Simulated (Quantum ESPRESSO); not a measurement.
Records of electronic-structure calculations.

```
! title: E(M) of CoTe
! method: PBEsol with U = 3.5 eV on Co d (ortho-atomic projectors); plane waves with GBRV 1.5 PBEsol potentials, no spin-orbit coupling (and 1 further level or step)
! program: Quantum ESPRESSO 7.5
! settings of one run: GBRV 1.5 PBEsol, potential files Co: co_pbesol_v1.2.uspp.F.UPF, Te: te_pbesol_v1.uspp.F.UPF, cutoff 544.23 eV, 6×6×6 k-mesh, 35 bands, fermi-dirac occupations, smearing width 0.1 eV, collinear spin, SCF threshold 8.00e-9, Hubbard form dudarev, Hubbard projectors ortho-atomic, starting moments 3 3 0 0 μB
! cost: 8 runs, 8.9 min in all on 2 MPI ranks of Arm Neoverse V2, shared host (the runs of this entry)
! notes: The database entry behind the starting cell differs from later determinations by our own check (0.1 to 0.3 % short, probably kX units). The run is spin-polarised, with a total moment of 2.38 μB a cell (absolute 3.31). All runs start parallel; opposed orders may lie lower.
! moment of the free run: 2.38 μB a cell
! energy at zero total moment: 827 meV a cell over the lowest
! ΔE/ΔM² from the lowest point to 2.98 and to 1.79 μB: 157 and 471 meV/μB²
CELL_PARAMETERS angstrom
3.88600 0.00000 0.00000
-1.94300 3.36537 0.00000
0.00000 0.00000 5.36000
ATOMIC_POSITIONS crystal
Co 0.00000 0.00000 0.00000
Co 0.00000 0.00000 0.50000
Te 0.33333 0.66667 0.25000
Te 0.66667 0.33333 0.75000
```

[Logs and program files are shortened in this print: banners, set-up blocks, solver, clock and traceback lines can be left out without a mark of their own.]

[Logs are printed without paths, hosts, clocks, repeated set-up lines and the standing remarks that a program may print on its own settings, such as how far it seeks lower states.]

[Hosts, paths, dates, database ids (printed as entryN), source tags and the programs' standing remarks are cut or masked in the printed files.]

[Where a cell is said to come from a database of computed structures, the database is the Materials Project.]
